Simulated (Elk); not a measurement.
## Magnetic state of SrMn2P2 from several starts

Aim: find out whether SrMn2P2 carries moments, and which collinear order costs least.

Main program and level: Elk 11.2.3 (patched build); PBE; all-electron APW+lo, Dirac cores, scalar-relativistic bands.

### 1. Set-up

The structure is trigonal, space group P-3m1 (No. 164). The conventional cell has a = 3.852 Å, b = 3.852 Å, c = 7.126 Å, α = 90.00°, β = 90.00°, γ = 120.00°. Nearest to Sr lie 6 P at 3.06 Å. Nearest to Mn lie 4 P at 2.27 to 2.32 Å. Nearest to P lie 4 Mn at 2.27 to 2.32 Å and 3 Sr at 3.06 Å. Farther neighbours are not listed.

As a file:

```cif
data_structure
_symmetry_space_group_name_H-M 'P-3m1'
_symmetry_Int_Tables_number 164
_cell_length_a 3.8517
_cell_length_b 3.8517
_cell_length_c 7.1257
_cell_angle_alpha 90.000
_cell_angle_beta 90.000
_cell_angle_gamma 120.000
_cell_volume 91.55
loop_
_atom_site_label
_atom_site_type_symbol
_atom_site_symmetry_multiplicity
_atom_site_Wyckoff_symbol
_atom_site_fract_x
_atom_site_fract_y
_atom_site_fract_z
_atom_site_occupancy
Sr1 Sr 1 a 0.00000 0.00000 0.00000 1
Mn1 Mn 2 d 0.66667 0.33333 0.38777 1
P1 P 2 d 0.66667 0.33333 0.70594 1
```

The cell comes from a database of computed structures and need not be the stable phase.

### 2. Run 1 (ferro ++)

Parallel moments need no larger cell; this start tests for a ferromagnetic state only.

The last three numbers of an atom's line are a seed field in its sphere. It points against the wanted moment and shrinks by the factor reducebf each loop.

Input file elk.in:

```
tasks
  0
  33
  73

xctype
  20

rgkmax
  7.0

nempty
  12

swidth
  0.002

reducebf
  0.5

epsengy
  1e-05

maxscl
  100

lmaxi
  3

spinpol
  .true.

sppath
  './'

avec
  7.27870795991 0.00000000000 0.00000000000
  -3.63935397995 6.30354600004 0.00000000000
  0.00000000000 0.00000000000 13.46571026337

atoms
  3
  'Sr.in'
  1
  0.0000000000 0.0000000000 0.0000000000   0.000000 0.000000 0.000000
  'Mn.in'
  2
  0.6666666700 0.3333333300 0.3877740000   0.000000 0.000000 -0.262500
  0.3333333300 0.6666666700 0.6122260000   0.000000 0.000000 -0.262500
  'P.in'
  2
  0.6666666700 0.3333333300 0.7059410000   0.000000 0.000000 0.000000
  0.3333333300 0.6666666700 0.2940590000   0.000000 0.000000 0.000000

ngridk
  8 8 4

plot3d
  0 0 0
  1 0 0
  0 1 0
  0 0 1
  20 20 36
```

Run with:

```sh
OMP_NUM_THREADS=2 elk
```

The next run changes these lines of the input before it:

```diff
@@ -2,4 +2,2 @@
   0
-  33
-  73
 
@@ -48,3 +46,3 @@
   0.6666666700 0.3333333300 0.3877740000   0.000000 0.000000 -0.262500
-  0.3333333300 0.6666666700 0.6122260000   0.000000 0.000000 -0.262500
+  0.3333333300 0.6666666700 0.6122260000   0.000000 0.000000 0.262500
   'P.in'
@@ -56,8 +54 @@
   8 8 4
-
-plot3d
-  0 0 0
-  1 0 0
-  0 1 0
-  0 0 1
-  20 20 36
```

The next run changes these lines of the input before it:

```diff
@@ -15,5 +15,2 @@
 
-reducebf
-  0.5
-
 epsengy
@@ -26,5 +23,2 @@
   3
-
-spinpol
-  .true.
 
@@ -45,4 +39,4 @@
   2
-  0.6666666700 0.3333333300 0.3877740000   0.000000 0.000000 -0.262500
-  0.3333333300 0.6666666700 0.6122260000   0.000000 0.000000 0.262500
+  0.6666666700 0.3333333300 0.3877740000   0.000000 0.000000 0.000000
+  0.3333333300 0.6666666700 0.6122260000   0.000000 0.000000 0.000000
   'P.in'
```

Q: Predict the largest site moment.

Opposed moments of equal size cancel, so the cell has no net moment. Symmetry leaves 3 kinds of site among the 5 atoms, and equivalent atoms carry values of equal size. The lowest state found is antiferromagnetic, reached from the start antiferro +-, with moments up to 2.68 μB.

* lowest state found: antiferromagnetic (started as antiferro +-)
* largest site moment: 2.68 μB
* next state: ferromagnetic, 58.5 meV a seeded atom higher
* energy gained by spin polarisation: 288 meV a seeded atom

The next state costs 59 meV a seeded atom. This is the lowest of 3 finished starts, no proof of the ground state.

Measured cost of this study's runs, whether or not they are used above (Elk, SrMn2P2, 5 atoms, k-mesh 8×8×4), all on 2 threads of Arm Neoverse V1, shared host:

| level | runs | wall time |
| --- | --- | --- |
| PBE, LAPW, spin-polarised | 3 | 2.8 to 8.7 min each |
| PBE, LAPW | 1 | 51 s |

[Logs and program files are shortened in this print: banners, set-up blocks, solver, clock and traceback lines can be left out without a mark of their own.]

[Logs are printed without paths, hosts, clocks, repeated set-up lines and the standing remarks that a program may print on its own settings, such as how far it seeks lower states.]

[Hosts, paths, dates, database ids (printed as entryN), source tags and the programs' standing remarks are cut or masked in the printed files.]

[Where a cell is said to come from a database of computed structures, the database is the Materials Project.]
